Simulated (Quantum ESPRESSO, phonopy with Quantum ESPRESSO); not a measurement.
# ZrO2 (Fm-3m): a volume series of phonon spectra, part 7 of 8

Wanted: mode Grüneisen parameters of ZrO2 and a free-energy fit over volumes.

Quantum ESPRESSO 7.5; DFT PBE, scalar-relativistic, plane waves, GBRV ultrasoft pseudopotentials.

So far. Step 12 (Phonons, V/V0 1.015): The time given is that of the 2 pw.x runs on displaced cells behind this step. Step 13 (Self-consistent run, V/V0 0.985): The run ends at a pressure of 3.65 GPa.

The database entry behind the starting cell differs from later determinations by our own check (about 0.5 % short), so it need not match the best structure at ambient conditions.

### Step 14. Zone-centre response

In a polar crystal the Born charges and ε∞ give the long-range dipole term that a finite supercell misses. They are those of this k-mesh and were not tested on a denser one; where the gap is small they converge slowly, and the LO modes with them.

Input file ph.in:

```
phonons
&INPUTPH
  prefix = 'x'
  outdir = './tmp'
  fildyn = 'x.dyn'
  tr2_ph = 1.0d-18
  epsil  = .true.
/
0.000000000 0.000000000 0.000000000
```

Input file scf.in:

```
&CONTROL
  calculation = 'scf'
  prefix      = 'x'
  outdir      = './tmp'
  pseudo_dir  = './pseudo'
  tprnfor     = .true.
  tstress     = .true.
/
&SYSTEM
  ibrav       = 0
  nat         = 3
  ntyp        = 2
  ecutwfc     = 45.0
  ecutrho     = 270.0
  occupations = 'fixed'
  nbnd        = 14
/
&ELECTRONS
  conv_thr         = 1.0d-12
  mixing_beta      = 0.7
  electron_maxstep = 100
/
ATOMIC_SPECIES
 Zr     91.2240  Zr.upf
 O      15.9990  O.upf
CELL_PARAMETERS angstrom
     0.000000000    2.545404936    2.545404936
     2.545404936    0.000000000    2.545404936
     2.545404936    2.545404936    0.000000000
ATOMIC_POSITIONS crystal
 Zr     0.000000000   0.000000000   0.000000000
 O      0.250000000   0.250000000   0.250000000
 O      0.750000000   0.750000000   0.750000000
K_POINTS automatic
 8 8 8 0 0 0
```

Run with:

```sh
$ OMP_NUM_THREADS=1 mpirun -n 8 ph.x -nk 8 -in ph.in > ph.out
```

Log:

```text
[banner, memory and clock lines left out]
Program PHONON v.7.5

     ./tmp/x.save/

     IMPORTANT: XC functional enforced from input :
     Exchange-correlation= PBE
                           (   1   4   3   4   0   0   0)
     Any further DFT definition will be discarded
     Please, verify this is what you really want

     G-vector sticks info

     Check: negative core charge=   -0.000003

     negative rho (up, down):  6.581E-02 0.000E+00
     Reading collected, re-writing distributed wavefunctions in ./tmp/

     Number and degeneracy of irreps per q-point
[...]
freq (    1) =      -0.060725 [THz] =      -2.025579 [cm-1]
     freq (    2) =      -0.060725 [THz] =      -2.025579 [cm-1]
     freq (    3) =      -0.060725 [THz] =      -2.025579 [cm-1]
[...]
freq (    8) =      16.852551 [THz] =     562.140578 [cm-1]
     freq (    9) =      16.852551 [THz] =     562.140578 [cm-1]
 **************************************************************************

     Mode symmetry, O_h (m-3m)  point group:

     freq (   1-   3) =         -2.0  [cm-1]   --> T_1u G_15  G_4- I
     freq (   4-   6) =        236.1  [cm-1]   --> T_1u G_15  G_4- I
     freq (   7-   9) =        562.1  [cm-1]   --> T_2g G_25' G_5+ R
```

Run time: 47 s. Hardware: 8 MPI ranks of Arm Neoverse V2, shared host.

The Born charges sum to zero within 0.0037 e; the rest is removed before use. Acoustic frequencies in this log differ from zero by the error of the sum rule, which ph.x does not impose.

### Step 15. A displaced supercell

One atom (for the harmonic constants) or a pair of atoms (for the cubic ones) is moved by a few hundredths of an ångström; the forces on all atoms give a column of force constants. The threshold is tight because the forces are small.

System of this step: ZrO2. The structure is orthorhombic, space group Imm2 (No. 44). Conventional cell: a = 7.199 Å, b = 10.182 Å, c = 7.199 Å, α = 90.00°, β = 90.00°, γ = 90.00°. Nearest to Zr lie 8 O at 2.19 to 2.22 Å. Zr has 8 O at 2.20 Å nearest. Nearest to Zr lie 8 O at 2.20 Å. Nearest to O lie 4 Zr at 2.19 to 2.20 Å. Farther neighbours and most contacts between anions are not listed.

Input file disp-00001.in:

```
&CONTROL
  calculation = 'scf'
  prefix      = 'x'
  outdir      = './tmp'
  pseudo_dir  = './pseudo'
  tprnfor     = .true.
  disk_io     = 'none'
/
&SYSTEM
  ibrav       = 0
  nat         = 24
  ntyp        = 2
  ecutwfc     = 45.0
  ecutrho     = 270.0
  occupations = 'fixed'
  nbnd        = 98
/
&ELECTRONS
  conv_thr         = 1.0d-11
  mixing_beta      = 0.7
  electron_maxstep = 100
/
ATOMIC_SPECIES
 Zr     91.2240  Zr.upf
 O      15.9990  O.upf
CELL_PARAMETERS angstrom
     0.000000000    5.090809873    5.090809873
     5.090809873    0.000000000    5.090809873
     5.090809873    5.090809873    0.000000000
ATOMIC_POSITIONS crystal
 Zr     0.002777974   0.000000000   0.000000000
 Zr     0.500000000   0.000000000   0.000000000
 Zr     0.000000000   0.500000000   0.000000000
 Zr     0.500000000   0.500000000   0.000000000
 Zr     0.000000000   0.000000000   0.500000000
 Zr     0.500000000   0.000000000   0.500000000
 Zr     0.000000000   0.500000000   0.500000000
 Zr     0.500000000   0.500000000   0.500000000
 O      0.125000000   0.125000000   0.125000000
 O      0.625000000   0.125000000   0.125000000
 O      0.125000000   0.625000000   0.125000000
 O      0.625000000   0.625000000   0.125000000
 O      0.125000000   0.125000000   0.625000000
 O      0.625000000   0.125000000   0.625000000
 O      0.125000000   0.625000000   0.625000000
 O      0.625000000   0.625000000   0.625000000
 O      0.375000000   0.375000000   0.375000000
 O      0.875000000   0.375000000   0.375000000
 O      0.375000000   0.875000000   0.375000000
 O      0.875000000   0.875000000   0.375000000
 O      0.375000000   0.375000000   0.875000000
 O      0.875000000   0.375000000   0.875000000
 O      0.375000000   0.875000000   0.875000000
 O      0.875000000   0.875000000   0.875000000
K_POINTS automatic
 3 3 3 0 0 0
```

Run with:

```sh
$ OMP_NUM_THREADS=1 mpirun -n 4 pw.x -nk 4 -in disp-00001.in > disp-00001.out
```

Log:

```text
[banner, memory and clock lines left out]
Program PWSCF v.7.5

     Message from routine setup:
     using ibrav=0 with symmetry is DISCOURAGED, use correct ibrav instead

     G-vector sticks info

     bravais-lattice index     =            0
     lattice parameter (alat)  =      13.6051  a.u.
     unit-cell volume          =    1780.6855 (a.u.)^3
     number of atoms/cell      =           24
     number of atomic types    =            2
     number of electrons       =       192.00
[...]
atom    1 type  1   force =    -0.00000000   -0.00751898   -0.00751898
     atom    2 type  1   force =     0.00000000    0.00486831    0.00486831
     atom    3 type  1   force =     0.00238427   -0.00245294    0.00248338
[...]
atom   23 type  2   force =     0.00040706    0.00041114    0.00041114
     atom   24 type  2   force =    -0.00055416    0.00023836    0.00023836

     Total force =     0.015571     Total SCF correction =     0.000004
     Message from routine punch:
     Nothing written, as per user request (disk_io='none')
[key lines of the parts left out:]
!    total energy              =   -1313.61496651 Ry
convergence has been achieved in  17 iterations
```

The job ended after 1.8 min (4 MPI ranks).

### Step 16. Phonons, V/V0 0.985

This step: DFT PBE, scalar-relativistic, plane waves, GBRV ultrasoft pseudopotentials (phonopy with Quantum ESPRESSO 4.10.0 / 7.5).

The job ended after 2.5 min (8 threads).

The lowest frequency on the path is -212 cm⁻¹, so the cell is unstable here and gives no valid free energy. The highest zone-centre mode (no LO–TO term) moved by +2.3 % for a volume change of -1.5 %.

The time given is that of the 2 pw.x runs on displaced cells behind this step.

### Step 17. Self-consistent run, V/V0 1.03

A tight ground state at this cell gives the energy of this member; its pressure is the stress at this cutoff, which can carry an offset from the finite basis.

This step: DFT PBE, scalar-relativistic, plane waves, GBRV ultrasoft pseudopotentials (Quantum ESPRESSO 7.5).

System of this step: ZrO2. It takes space group Fm-3m (No. 225, cubic). The conventional cell has a = 5.167 Å, b = 5.167 Å, c = 5.167 Å, α = 90.00°, β = 90.00°, γ = 90.00°. Nearest to Zr lie 8 O at 2.24 Å. O has 4 Zr at 2.24 Å nearest. Farther neighbours and most contacts between anions are not listed.

Changes to scf.in since step 14:

```diff
@@ -26,5 +26,5 @@
 CELL_PARAMETERS angstrom
-     0.000000000    2.545404936    2.545404936
-     2.545404936    0.000000000    2.545404936
-     2.545404936    2.545404936    0.000000000
+     0.000000000    2.583591697    2.583591697
+     2.583591697    0.000000000    2.583591697
+     2.583591697    2.583591697    0.000000000
 ATOMIC_POSITIONS crystal
```

Run with:

```sh
$ OMP_NUM_THREADS=1 mpirun -n 8 pw.x -nk 8 -in scf.in > scf.out
```

Log:

```text
[banner, memory and clock lines left out]
Program PWSCF v.7.5

     Message from routine setup:
     using ibrav=0 with symmetry is DISCOURAGED, use correct ibrav instead

     G-vector sticks info

     bravais-lattice index     =            0
     lattice parameter (alat)  =       6.9046  a.u.
     unit-cell volume          =     232.7546 (a.u.)^3
     number of atoms/cell      =            3
     number of atomic types    =            2
     number of electrons       =        24.00
[...]
atom    3 type  2   force =     0.00000000   -0.00000000    0.00000000

     Total force =     0.000000     Total SCF correction =     0.000000

     Computing stress (Cartesian axis) and pressure

     negative rho (up, down):  6.610E-02 0.000E+00
          total   stress  (Ry/bohr**3)                   (kbar)     P=      -65.92
[...]
0.00000000  -0.00044811  -0.00000000            0.00      -65.92       -0.00
   0.00000000  -0.00000000  -0.00044811            0.00       -0.00      -65.92

     XML data file, charge density, pseudopotentials, collected wavefunctions
[key lines of the parts left out:]
!    total energy              =    -164.20082616 Ry
convergence has been achieved in  17 iterations
```

Wall time 3.4 s (8 MPI ranks).

The run ends at a pressure of -6.59 GPa.

### Step 18. Born charges and dielectric tensor

In a polar crystal the Born charges and ε∞ give the long-range dipole term that a finite supercell misses. They are those of this k-mesh and were not tested on a denser one; where the gap is small they converge slowly, and the LO modes with them.

ph.in is that of step 14.

scf.in is that of step 17.

Run with:

```sh
$ OMP_NUM_THREADS=1 mpirun -n 8 ph.x -nk 8 -in ph.in > ph.out
```

Log:

```text
[banner, memory and clock lines left out]
Program PHONON v.7.5

     ./tmp/x.save/

     IMPORTANT: XC functional enforced from input :
     Exchange-correlation= PBE
                           (   1   4   3   4   0   0   0)
     Any further DFT definition will be discarded
     Please, verify this is what you really want

     G-vector sticks info

     Check: negative core charge=   -0.000003

     negative rho (up, down):  6.610E-02 0.000E+00
     Reading collected, re-writing distributed wavefunctions in ./tmp/

     Number and degeneracy of irreps per q-point
[...]
freq (    1) =       0.057111 [THz] =       1.905030 [cm-1]
     freq (    2) =       0.057111 [THz] =       1.905030 [cm-1]
     freq (    3) =       0.057111 [THz] =       1.905030 [cm-1]
[...]
freq (    8) =      15.754669 [THz] =     525.519203 [cm-1]
     freq (    9) =      15.754669 [THz] =     525.519203 [cm-1]
 **************************************************************************

     Mode symmetry, O_h (m-3m)  point group:

     freq (   1-   3) =          1.9  [cm-1]   --> T_1u G_15  G_4- I
     freq (   4-   6) =        182.5  [cm-1]   --> T_1u G_15  G_4- I
     freq (   7-   9) =        525.5  [cm-1]   --> T_2g G_25' G_5+ R
```

Run time: 50 s. Hardware: 8 MPI ranks; 6.7 min of CPU time.

ε∞:

```
5.85 0.00 0.00
0.00 5.85 0.00
0.00 0.00 5.85
```

The Born charges sum to zero within 0.0037 e; the rest is removed before use. Acoustic frequencies in this log differ from zero by the error of the sum rule, which ph.x does not impose.

### Step 19. A displaced supercell

One atom (for the harmonic constants) or a pair of atoms (for the cubic ones) is moved by a few hundredths of an ångström; the forces on all atoms give a column of force constants. The threshold is tight because the forces are small.

System of this step: ZrO2. Symmetry: Imm2, No. 44, orthorhombic system. Conventional cell: a = 7.308 Å, b = 10.334 Å, c = 7.308 Å, α = 90.00°, β = 90.00°, γ = 90.00°. Nearest to Zr lie 8 O at 2.22 to 2.25 Å. Nearest to Zr lie 8 O at 2.24 Å. Zr has 8 O at 2.24 Å nearest. Nearest to O lie 4 Zr at 2.22 to 2.24 Å. Farther neighbours and most contacts between anions are not listed.

Changes to disp-00001.in since step 15:

```diff
@@ -26,7 +26,7 @@
 CELL_PARAMETERS angstrom
-     0.000000000    5.090809873    5.090809873
-     5.090809873    0.000000000    5.090809873
-     5.090809873    5.090809873    0.000000000
+     0.000000000    5.167183393    5.167183393
+     5.167183393    0.000000000    5.167183393
+     5.167183393    5.167183393    0.000000000
 ATOMIC_POSITIONS crystal
- Zr     0.002777974   0.000000000   0.000000000
+ Zr     0.002736914   0.000000000   0.000000000
  Zr     0.500000000   0.000000000   0.000000000
```

Run with:

```sh
$ OMP_NUM_THREADS=1 mpirun -n 4 pw.x -nk 4 -in disp-00001.in > disp-00001.out
```

Log:

```text
[banner, memory and clock lines left out]
Program PWSCF v.7.5

     Message from routine setup:
     using ibrav=0 with symmetry is DISCOURAGED, use correct ibrav instead

     G-vector sticks info

     bravais-lattice index     =            0
     lattice parameter (alat)  =      13.8092  a.u.
     unit-cell volume          =    1862.0366 (a.u.)^3
     number of atoms/cell      =           24
     number of atomic types    =            2
     number of electrons       =       192.00
[...]
atom    1 type  1   force =    -0.00000000   -0.00610045   -0.00610045
     atom    2 type  1   force =     0.00000000    0.00457539    0.00457539
     atom    3 type  1   force =     0.00223692   -0.00233508    0.00233790
[...]
atom   23 type  2   force =     0.00074211    0.00009194    0.00009194
     atom   24 type  2   force =    -0.00086073   -0.00005726   -0.00005726

     Total force =     0.013825     Total SCF correction =     0.000004
     Message from routine punch:
     Nothing written, as per user request (disk_io='none')
[key lines of the parts left out:]
!    total energy              =   -1313.60644136 Ry
convergence has been achieved in  19 iterations
```

Elapsed: 2 min, on 4 MPI ranks.

### Step 20. Phonons, V/V0 1.03

This step: DFT PBE, scalar-relativistic, plane waves, GBRV ultrasoft pseudopotentials (phonopy with Quantum ESPRESSO 4.10.0 / 7.5).

Run time: 2.8 min. Hardware: 8 threads; 19 min of CPU time.

The lowest frequency on the path is -237 cm⁻¹, so the cell is unstable here and gives no valid free energy. The highest zone-centre mode (no LO–TO term) moved by -4.4 % for a volume change of +3.0 %.

The time given is that of the 2 pw.x runs on displaced cells behind this step.

### Step 21. Ground state at this cell, V/V0 0.97

A tight ground state at this cell gives the energy of this member; its pressure is the stress at this cutoff, which can carry an offset from the finite basis.

This step: DFT PBE, scalar-relativistic, plane waves, GBRV ultrasoft pseudopotentials (Quantum ESPRESSO 7.5).

System of this step: ZrO2. Symmetry: Fm-3m, No. 225, cubic system. The conventional cell has a = 5.065 Å, b = 5.065 Å, c = 5.065 Å, α = 90.00°, β = 90.00°, γ = 90.00°. Nearest to Zr lie 8 O at 2.19 Å. Nearest to O lie 4 Zr at 2.19 Å. Farther neighbours and most contacts between anions are not listed.

Changes to scf.in since step 18:

```diff
@@ -26,5 +26,5 @@
 CELL_PARAMETERS angstrom
-     0.000000000    2.583591697    2.583591697
-     2.583591697    0.000000000    2.583591697
-     2.583591697    2.583591697    0.000000000
+     0.000000000    2.532417951    2.532417951
+     2.532417951    0.000000000    2.532417951
+     2.532417951    2.532417951    0.000000000
 ATOMIC_POSITIONS crystal
```

Run with:

```sh
$ OMP_NUM_THREADS=1 mpirun -n 8 pw.x -nk 8 -in scf.in > scf.out
```

Log:

```text
[banner, memory and clock lines left out]
Program PWSCF v.7.5

     Message from routine setup:
     using ibrav=0 with symmetry is DISCOURAGED, use correct ibrav instead

     G-vector sticks info

     bravais-lattice index     =            0
     lattice parameter (alat)  =       6.7678  a.u.
     unit-cell volume          =     219.1961 (a.u.)^3
     number of atoms/cell      =            3
     number of atomic types    =            2
     number of electrons       =        24.00
[...]
atom    3 type  2   force =    -0.00000000    0.00000000    0.00000000

     Total force =     0.000000     Total SCF correction =     0.000000

     Computing stress (Cartesian axis) and pressure

     negative rho (up, down):  6.568E-02 0.000E+00
          total   stress  (Ry/bohr**3)                   (kbar)     P=       76.41
[...]
-0.00000000   0.00051942  -0.00000000           -0.00       76.41       -0.00
  -0.00000000  -0.00000000   0.00051942           -0.00       -0.00       76.41

     XML data file, charge density, pseudopotentials, collected wavefunctions
[key lines of the parts left out:]
!    total energy              =    -164.20057030 Ry
convergence has been achieved in  15 iterations
```

It took 3 s on 8 MPI ranks; 23 s of CPU time.

The run ends at a pressure of 7.64 GPa.

### Step 22. Born charges and dielectric tensor

In a polar crystal the Born charges and ε∞ give the long-range dipole term that a finite supercell misses. They are those of this k-mesh and were not tested on a denser one; where the gap is small they converge slowly, and the LO modes with them.

ph.in is that of step 18.

scf.in is that of step 21.

Run with:

```sh
$ OMP_NUM_THREADS=1 mpirun -n 8 ph.x -nk 8 -in ph.in > ph.out
```

Log:

```text
[banner, memory and clock lines left out]
Program PHONON v.7.5

     ./tmp/x.save/

     IMPORTANT: XC functional enforced from input :
     Exchange-correlation= PBE
                           (   1   4   3   4   0   0   0)
     Any further DFT definition will be discarded
     Please, verify this is what you really want

     G-vector sticks info

     Check: negative core charge=   -0.000003

     negative rho (up, down):  6.568E-02 0.000E+00
     Reading collected, re-writing distributed wavefunctions in ./tmp/

     Number and degeneracy of irreps per q-point
[...]
freq (    1) =      -0.060729 [THz] =      -2.025708 [cm-1]
     freq (    2) =      -0.060729 [THz] =      -2.025708 [cm-1]
     freq (    3) =      -0.060729 [THz] =      -2.025708 [cm-1]
[...]
freq (    8) =      17.241715 [THz] =     575.121702 [cm-1]
     freq (    9) =      17.241715 [THz] =     575.121702 [cm-1]
 **************************************************************************

     Mode symmetry, O_h (m-3m)  point group:

     freq (   1-   3) =         -2.0  [cm-1]   --> T_1u G_15  G_4- I
     freq (   4-   6) =        253.2  [cm-1]   --> T_1u G_15  G_4- I
     freq (   7-   9) =        575.1  [cm-1]   --> T_2g G_25' G_5+ R
```

Run time: 46 s. Hardware: 8 MPI ranks; 6.2 min of CPU time.

The Born charges sum to zero within 0.0037 e; the rest is removed before use. Acoustic frequencies in this log differ from zero by the error of the sum rule, which ph.x does not impose.

### Step 23. A displaced supercell

One atom (for the harmonic constants) or a pair of atoms (for the cubic ones) is moved by a few hundredths of an ångström; the forces on all atoms give a column of force constants. The threshold is tight because the forces are small.

System of this step: ZrO2. Symmetry: Imm2, No. 44, orthorhombic system. Conventional cell: a = 7.163 Å, b = 10.130 Å, c = 7.163 Å, α = 90.00°, β = 90.00°, γ = 90.00°. Nearest to Zr lie 8 O at 2.18 to 2.21 Å. Nearest to Zr lie 8 O at 2.19 Å. Zr has 8 O at 2.19 Å nearest. O has 4 Zr at 2.18 to 2.19 Å nearest. Farther neighbours and most contacts between anions are not listed.

Changes to disp-00001.in since step 19:

```diff
@@ -26,7 +26,7 @@
 CELL_PARAMETERS angstrom
-     0.000000000    5.167183393    5.167183393
-     5.167183393    0.000000000    5.167183393
-     5.167183393    5.167183393    0.000000000
+     0.000000000    5.064835901    5.064835901
+     5.064835901    0.000000000    5.064835901
+     5.064835901    5.064835901    0.000000000
 ATOMIC_POSITIONS crystal
- Zr     0.002736914   0.000000000   0.000000000
+ Zr     0.002792220   0.000000000   0.000000000
  Zr     0.500000000   0.000000000   0.000000000
```

Run with:

```sh
$ OMP_NUM_THREADS=1 mpirun -n 4 pw.x -nk 4 -in disp-00001.in > disp-00001.out
```

Log:

```text
[banner, memory and clock lines left out]
Program PWSCF v.7.5

     Message from routine setup:
     using ibrav=0 with symmetry is DISCOURAGED, use correct ibrav instead

     G-vector sticks info

     bravais-lattice index     =            0
     lattice parameter (alat)  =      13.5357  a.u.
     unit-cell volume          =    1753.5685 (a.u.)^3
     number of atoms/cell      =           24
     number of atomic types    =            2
     number of electrons       =       192.00
[...]
atom    1 type  1   force =    -0.00000000   -0.00804514   -0.00804514
     atom    2 type  1   force =    -0.00000000    0.00497304    0.00497304
     atom    3 type  1   force =     0.00243691   -0.00249482    0.00253545
[...]
atom   23 type  2   force =     0.00027948    0.00053140    0.00053140
     atom   24 type  2   force =    -0.00043748    0.00034977    0.00034977

     Total force =     0.016252     Total SCF correction =     0.000002
     Message from routine punch:
     Nothing written, as per user request (disk_io='none')
[key lines of the parts left out:]
!    total energy              =   -1313.60434905 Ry
convergence has been achieved in  18 iterations
```

Run time: 1.8 min. Hardware: 4 MPI ranks.

### Step 24. Lattice dynamics at this volume, V/V0 0.97

This step: DFT PBE, scalar-relativistic, plane waves, GBRV ultrasoft pseudopotentials (phonopy with Quantum ESPRESSO 4.10.0 / 7.5).

It took 2.5 min on 8 threads; 17 min of CPU time.

The lowest frequency on the path is -201 cm⁻¹, so the cell is unstable here and gives no valid free energy. The highest zone-centre mode (no LO–TO term) moved by +4.6 % for a volume change of -3.0 %.

The time given is that of the 2 pw.x runs on displaced cells behind this step.

(Continued in part 8 of 8.)

[Logs are printed without paths, hosts, clocks, repeated set-up lines and the standing remarks that a program may print on its own settings, such as how far it seeks lower states.]

[Hosts, paths, dates, database ids (printed as entryN), source tags and the programs' standing remarks are cut or masked in the printed files.]

[A step with changed settings may run another functional than the one named; its input shows which.]

[Of the runs on displaced cells, only some may be shown.]
